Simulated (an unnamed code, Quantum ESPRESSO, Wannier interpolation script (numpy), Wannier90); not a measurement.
# Turning the moments of MnO

The moments of MnO are set along different axes. Does the Hall vector follow them, and does its size change?

Method: PBE, plane waves, spinors with spin–orbit coupling; Wannier interpolation on the unnamed code's states.

**1. The structure**

It takes space group Cm (No. 8, monoclinic). The conventional cell has a = 5.943 Å, b = 3.434 Å, c = 3.440 Å, α = 90.00°, β = 125.23°, γ = 90.00°. Nearest to Mn lie 4 O at 2.10 Å. Nearest to O lie 4 Mn at 2.10 Å. Farther neighbours and most contacts between anions are not listed.

Coordinates:

```cif
data_structure
_symmetry_space_group_name_H-M 'Cm'
_symmetry_Int_Tables_number 8
_cell_length_a 5.9426
_cell_length_b 3.4340
_cell_length_c 3.4404
_cell_angle_alpha 90.000
_cell_angle_beta 125.230
_cell_angle_gamma 90.000
_cell_volume 57.35
loop_
_atom_site_label
_atom_site_type_symbol
_atom_site_symmetry_multiplicity
_atom_site_Wyckoff_symbol
_atom_site_fract_x
_atom_site_fract_y
_atom_site_fract_z
_atom_site_occupancy
Mn1 Mn 2 a 0.00020 0.50000 0.50067 1
O1 O 2 a 0.74980 0.00000 0.24934 1
```

The cell is taken from the Materials Project. The cell comes from a database of computed structures and need not be a phase that has been made.

**2. The state with spin–orbit coupling, the unnamed code**

Anomalous and spin Hall currents need spin–orbit coupling here, so the states are spinors from the start. The run fixes the density and the energy scale for the windows of the Wannier step. With the coupling on, the direction of the moments lowers the symmetry and decides which components may be finite. A path through the zone is solved too, as a test for the model.

Starting order: parallel moments, majority spin along (-0.58, 0.00, 0.82).

input.yaml

```yaml
crystal:
  lattice:
    - [2.9712935166, -1.7169813801, 0.0]
    - [2.9712935166, 1.7169813801, 0.0]
    - [-1.9846287531, 0.0, 2.8103092467]
  atoms:
    - { symbol: Mn, position: [0.500199, 0.500199, 0.500665], spin: 4.5, spin_axis: [-0.57685413, 0.0, 0.81684718] }
    - { symbol: O, position: [0.7498025, 0.7498025, 0.249336] }
kpoints:
  mp_grid: { grid: [8, 8, 7] }
  band_path:
    path:
      - [0.0, 0.0, 0.0]
      - [-0.375111844, 0.375111844, 0.0]
      - [-0.624888156, -0.375111844, 0.0]
      - [-0.5, -0.5, 0.0]
      - [0.0, 0.0, 0.0]
      - [-0.5, -0.5, 0.5]
    npoints: 15
scf:
  occupations: { method: fermi_dirac, width: 0.05 }
  n_extra_bands: 9
  max_iter: 120
hamiltonian:
  xc: pbe
  pseudopotentials: { kind: nc_fr }
magnetization:
  noncollinear: true
  spin_orbit: true
basis:
  ecutwfc: 1040.0
output:
  write_bands: true
  eigenvalues: true
checkpoint:
  write: ck
```

On the command line:

```console
$ dft run input.yaml --threads 2 --pin off --max-ram 6144MiB --backend cpu --events-out ev --progress --plain --runs-dir out
```

Numbers of over 12 decimals in the logs are rounded to 6 here.

The program printed:

```text
Warning: basis.ecutwfc = 1040 eV is below the records' recommended 1306.14654 eV, and the density's cutoff is lower with it unless basis.ecutrho_ratio is high enough to keep the records' density cutoff: compare with a run at a higher cutoff
scf.n_extra_bands = 9 over 21 filled bands (N_el = 21.0): the run solves 30 bands
Engine: dft, aarch64-unknown-linux-gnu
Pseudopotentials: kind: nc_fr
[...]
k-point 0: bands = [... 17 lower, 6.6036, 8.0271, 9.3200, 9.3299, 9.3405, 9.3702, 11.1730, 11.1759, ... 5 higher]
  k-point 1: bands = [... 17 lower, 6.5826, 8.3036, 9.2079, 9.2269, 9.4514, 10.1575, 11.1087, 11.1189, ... 5 higher]
  k-point 2: bands = [... 17 lower, 6.6112, 7.7111, 8.9063, 8.9319, 10.8797, 11.0943, 11.1092, 11.2719, ... 5 higher]
  k-point 227: bands = [... 17 lower, 6.6985, 7.0426, 7.8914, 8.4080, 10.4774, 10.9856, 11.4187, 12.0425, ... 5 higher]
[key lines of the parts left out:]
SCF converged after 10 iterations
Magnetization: |M| = 4.9971 μB,  M = (-2.8826, +0.0000, +4.0819) μB
Free energy (F): -3413.744041 eV
Fermi energy:    9.343236 eV
```

Run time: 78 s. Hardware: 2 threads of Arm Neoverse V2, shared host; peak memory 1.1 GiB.

Numbers from this step:

```
Fermi energy  : 9.343 eV
magnetization : 4.997 μB
```

The run ends ferromagnetic, in the typed pattern.

The cutoff lies under the one recommended for these potentials, to save time; total energies need not be converged at it.

**3. Overlaps and projections**

Hall sums need up to millions of k-points, far too many to solve directly. Wannier functions carry the Hamiltonian from a coarse mesh to any point. States in the frozen window are kept exactly on the mesh, and the wide outer window gives the s and p orbitals states to project on.

Trial orbitals: Mn 4s, Mn 3d, O 2s and O 2p (20 spinor functions). The windows are counted from the Fermi energy of the run before: outer to 12.5 eV above it, frozen to 2.8 eV.

input.yaml, the sections that differ from step 2:

```yaml
kpoints:
  mp_grid: { grid: [8, 8, 7] }
checkpoint:
  read: ck
  post_process_only: true
output:
  wannier:
    kmesh: [5, 5, 5]
    projections:
      - { species: Mn, l: s, shell: 4 }
      - { species: Mn, l: d, shell: 3 }
      - { species: O, l: s, shell: 2 }
      - { species: O, l: p, shell: 2 }
    seedname: w
    disentanglement: { window: [-9.98, 21.84], frozen_window: [-9.98, 12.12] }
# crystal, scf, hamiltonian, magnetization, basis: as in step 2
```

The program printed:

```text
[...]
Crystal: 2 atoms, lattice volume = 28.674 Å³
Basis set: ecut = 1040 eV, 2125 PW (Γ)
Bands: 30, of which v1, the nominal top of the filled ones, is band 21 counted from 1 (20 counted from 0)
Symmetry: 1 space group operations + 1 with time reversal
[...]
k-points: 228 of 448 (time reversal used)
Projection manifold: j_resolved (fully-relativistic pseudo-atomic orbitals)
[...]
--- Band table (eV; the first three rows and the last of 228) ---
  k-point 0: bands = [... 17 lower, 6.6036, 8.0271, 9.3200, 9.3299, 9.3405, 9.3702, 11.1730, 11.1759, ... 5 higher]
  k-point 1: bands = [... 17 lower, 6.5826, 8.3036, 9.2079, 9.2269, 9.4514, 10.1575, 11.1087, 11.1189, ... 5 higher]
  k-point 2: bands = [... 17 lower, 6.6112, 7.7111, 8.9063, 8.9319, 10.8797, 11.0943, 11.1092, 11.2719, ... 5 higher]
  k-point 227: bands = [... 17 lower, 6.6985, 7.0426, 7.8914, 8.4080, 10.4774, 10.9856, 11.4187, 12.0425, ... 5 higher]
[key lines of the parts left out:]
Magnetization: |M| = 4.9971 μB,  M = (-2.8826, +0.0000, +4.0819) μB
Free energy (F): -3413.744041 eV
Fermi energy:    9.343236 eV
```

The job ended after 93 s (2 threads; peak memory 0.79 GiB; 3.1 min of CPU time).

The run warns that some states missed the solver's threshold; the test on the path below shows whether that reached the model.

The run wrote the overlaps, projections and energies for the next step.

**4. Sums over the zone**

Now the model is summed over the zone. Several meshes show the convergence; the finer ones use the symmetry of the state to skip equivalent points.

A script picks the subspace from the projections, lowers the spread by a short descent, and takes spin and orbital operators from the orthonormalised projections. Pairs of states closer than 0.02 eV are damped in the spin and orbital sums (the key broadening serves the optics alone). Meshes are rounded to multiples of the Wannier mesh, and the results are averaged over the point group, which imposes its zeros and equalities. The tops of the windows are set anew from the energies on the Wannier mesh. Vectors are given as (σ_yz, σ_zx, σ_xy). The axis is that of the majority spin, which the programs print as a positive magnetization (up less down electrons); the magnetic moment of electrons points against their spin, so papers that count along it give the other sign.

berry.in

```
seed = w
model = projections
fermi_energy = 9.34324
temperature = 200
threads = 2
electrons = 13
moments = -2.420 0.000 3.427  -0.406 0.000 0.575
meshes = 15 15 15  35 35 35  55 55 55
reduce_mesh = true
outer_window = -9.98 20.69
frozen_window = -9.98 12.34
subspace_iterations = 15
spread_steps = 150
start = atomic
broadening = 0.05
plane = -0.5 -0.5 -0.0  1 0 0  0 1 0
plane_points = 61
node_window = 0.2
node_mesh = 14
tight_binding_limit = true
bands_file = bands.tsv
path = 0 0 0  -0.37511184 0.37511184 0  -0.62488816 -0.37511184 0  -0.5 -0.5 0  0 0 0  -0.5 -0.5 0.5
check_window = 1.5
```

On the command line:

```console
$ python berry.py berry.in
```

The program printed:

```text
Wannier interpolation of Berry-phase quantities

 bands 34, functions 20, k-points 125 (5 5 5), neighbours 12
 states in the outer window: 20 to 25; frozen: 16 to 18
 subspace: Omega_I = 15.8519 A^2 after 15 iterations; least singular value of the projections 4.39e-01; spread descent 150 steps; share on the trial orbitals 0.9886
 total spread 18.3761 A^2
   n      centre (A)                     spread (A^2)
   1    1.9874    0.0000    1.4421     3.3247
   2    2.1112    0.0000    1.5127     2.7866
   3    1.9791    0.0000    1.3271     0.5956
   4    1.9749    0.0000    1.1966     1.0157
   5    1.9783    0.0000    1.4355     0.5734
   6    1.9830    0.0000    1.4159     0.7209
[...]
sums are averaged over 2 operations of the point group (1 with time reversal)
 Fermi level of the model for 13 electrons at 200 K: 9.3360 eV (-7 meV from the typed one)

 bands on the path within 1.5 eV of the Fermi level: miss against the run's own, r.m.s. 48.8 meV, largest 226 meV (434 levels)
 model ready after 13 s

 anomalous Hall conductivity at the Fermi level (S/cm)
   mesh            T = 0: yz          zx          xy    |  T: yz          zx          xy       seconds   points summed
   15   15   15        -65.2         0.0        54.6  |       -53.8         0.0        55.0       1.1      3375
   35   35   35        -73.9         0.0        41.3  |       -44.1         0.0        44.9       6.5     21875
   55   55   55        -67.3         0.0        54.6  |       -43.7         0.0        46.1      25.6     83875
 mesh 15 15 15: spin Hall z:xy x:yz y:zx     -20.8     -13.5      -0.2; orbital    -467.5    -580.2    -613.3; Nernst  -0.136   0.000   0.179
 mesh 35 35 35: spin Hall z:xy x:yz y:zx     -19.0     -10.7      -0.4; orbital    -517.3    -560.8    -598.8; Nernst  -0.106   0.000   0.096
 mesh 55 55 55: spin Hall z:xy x:yz y:zx     -19.1     -10.6      -0.4; orbital    -514.0    -557.4    -595.1; Nernst  -0.106   0.000   0.112
 without the off-diagonal position elements, mesh 35 35 35, at T:       -44.1         0.0        44.9
 largest part removed by the averaging on the shifted mesh 15 15 15 (noise of model and mesh): ahc 0, shc 2, ohc 58

 at the Fermi level, T = 200 K: states below 13.000, density of states 0.090 /eV a cell
 anomalous Nernst conductivity yz zx xy (A/(m K)):    -0.106     0.000     0.112
 plasma energies xx yy zz (eV):    0.239    0.252    0.231
 spin moment of the model (muB):   -2.855    0.000    4.042
 orbital moment about the atoms (muB):  -0.0015   0.0000   0.0022
 spin Hall conductivity ((hbar/e) S/cm); rows current, columns field
   x         0.0       11.7        0.0
           -13.7        0.0      -10.6
             0.0       12.3        0.0
   y         2.5        0.0        0.0
             0.0       -3.1        0.0
            -0.4        0.0       -1.7
   z         0.0      -19.1        0.0
            17.6        0.0       15.4
             0.0      -14.2        0.0
 orbital (atom-centred) Hall conductivity ((hbar/e) S/cm); rows current, columns field
   x         0.0       33.5        0.0
            63.9        0.0     -557.4
             0.0      549.1        0.0
   y        29.9        0.0      562.8
             0.0      -38.4        0.0
          -595.1        0.0       -6.7
   z         0.0     -514.0        0.0
           507.4        0.0      -18.5
             0.0       13.0        0.0
 Berry curvature dipole D_ab:   0.0000   0.0073   0.0000  -0.0013   0.0000  -0.0025   0.0000  -0.0071   0.0000

[...]
curvature map on 61 x 61 points: largest |Omega| x y z (A^2)       85.8       15.9       76.8

 touching points of neighbouring bands within 0.2 eV: 4 found (0 s; the search isn't exhaustive)
    k (fractional)              lower band  E-EF (eV)  Chern number
   0.0617   0.0237   0.0011       12      -0.035 line or unresolved
   0.0574   0.0019   0.0044       12      -0.027 line or unresolved
  -0.0342  -0.0435   0.0398       13      -0.007 line or unresolved
   0.0435   0.0342  -0.0398       13      -0.007 line or unresolved

 done after 52 s
```

Wall time 53 s (2 threads); peak memory 0.21 GiB.

The model follows the run's bands within 1.5 eV of the Fermi energy to 49 meV r.m.s. and 226 meV at worst, inside the 50 and 400 meV that were set as limits.

On the meshes from coarse to fine the Hall conductivity along the spin axis at 200 K reads 76, 62 and 63 S/cm. The last step changes it by about 1 %.

T = 200 K, mesh [55, 55, 55]. The anomalous Hall conductivity by shift of the Fermi energy, zero at the neutral filling:

```csv
shift of the Fermi energy (eV),yz (S/cm),xy (S/cm)
-1.50,59.1,-104
-1.35,34.6,-66.4
-1.20,23.2,-36.7
-1.05,-9.5,-1.2
-0.95,-30.2,31.2
-0.80,-12.2,-8.6
-0.65,22.8,-40
-0.50,12.7,-25.7
-0.35,7.4,-12.8
-0.20,3.7,1.2
-0.05,-31.2,38.4
0.00,-43.7,46.1
0.05,-19.5,25.4
0.20,-4,6.2
0.35,-1.6,2.5
0.50,-0.1,0.2
0.65,9.1,-12.8
0.80,15.5,-21.6
0.95,22.8,-32
1.05,29.3,-41.2
1.20,45.3,-66.4
1.35,72,-90.6
1.50,113,-190
```

**5. The state with spin–orbit coupling, the unnamed code**

The moments are set along another axis, and the chain is run anew.

Starting order: parallel moments, majority spin along (1.00, 0.00, 0.00).

input.yaml, the sections that differ from step 3:

```yaml
crystal:
  lattice:
    - [2.9712935166, -1.7169813801, 0.0]
    - [2.9712935166, 1.7169813801, 0.0]
    - [-1.9846287531, 0.0, 2.8103092467]
  atoms:
    - { symbol: Mn, position: [0.500199, 0.500199, 0.500665], spin: 4.5, spin_axis: [1.0, 0.0, 0.0] }
    - { symbol: O, position: [0.7498025, 0.7498025, 0.249336] }
kpoints:
  mp_grid: { grid: [8, 8, 7] }
  band_path:
    path:
      - [0.0, 0.0, 0.0]
      - [-0.375111844, 0.375111844, 0.0]
      - [-0.624888156, -0.375111844, 0.0]
      - [-0.5, -0.5, 0.0]
      - [0.0, 0.0, 0.0]
      - [-0.5, -0.5, 0.5]
    npoints: 15
output:
  write_bands: true
  eigenvalues: true
checkpoint:
  write: ck
# scf, hamiltonian, magnetization, basis: as in step 3
```

On the command line:

```console
$ dft run input.yaml --threads 2 --pin off --max-ram 6144MiB --backend cpu --events-out ev --progress --plain --runs-dir out
```

The program printed:

```text
[...]
Crystal: 2 atoms, lattice volume = 28.674 Å³
Basis set: ecut = 1040 eV, 2125 PW (Γ)
Bands: 30, of which v1, the nominal top of the filled ones, is band 21 counted from 1 (20 counted from 0)
Symmetry: 1 space group operations + 1 with time reversal
[...]
k-points: 228 of 448 (time reversal used)
[...]
k-point 0: bands = [... 17 lower, 6.6038, 8.0271, 9.3202, 9.3288, 9.3414, 9.3702, 11.1721, 11.1768, ... 5 higher]
  k-point 1: bands = [... 17 lower, 6.5849, 8.3039, 9.2112, 9.2232, 9.4517, 10.1575, 11.1051, 11.1226, ... 5 higher]
  k-point 2: bands = [... 17 lower, 6.6108, 7.7119, 8.9103, 8.9277, 10.8799, 11.0889, 11.1127, 11.2734, ... 5 higher]
  k-point 227: bands = [... 17 lower, 6.7131, 7.0191, 7.8521, 8.3964, 10.4506, 10.9691, 11.4092, 12.0943, ... 5 higher]
[key lines of the parts left out:]
SCF converged after 10 iterations
Magnetization: |M| = 4.9971 μB,  M = (+4.9971, +0.0000, -0.0000) μB
Free energy (F): -3413.744041 eV
Fermi energy:    9.343222 eV
```

Run time: 79 s. Hardware: 2 threads; peak memory 1.1 GiB; 2.6 min of CPU time.

Numbers from this step:

```
Fermi energy  : 9.343 eV
magnetization : 4.997 μB
```

The run ends ferromagnetic, in the typed pattern.

(Part 1 of 2 ends here.)

[Logs and program files are shortened in this print: banners, set-up blocks, solver, clock and traceback lines can be left out without a mark of their own.]

[Logs are printed without paths, hosts, clocks, repeated set-up lines and the standing remarks that a program may print on its own settings, such as how far it seeks lower states.]

[Hosts, paths, dates, database ids (printed as entryN), source tags and the programs' standing remarks are cut or masked in the printed files.]

[Where a cell is said to come from a database of computed structures, the database is the Materials Project.]

[Lattice constants of own cells that a recipe calls measured were typed without a cited source.]

[This study's Quantum ESPRESSO runs used version 7.5.]
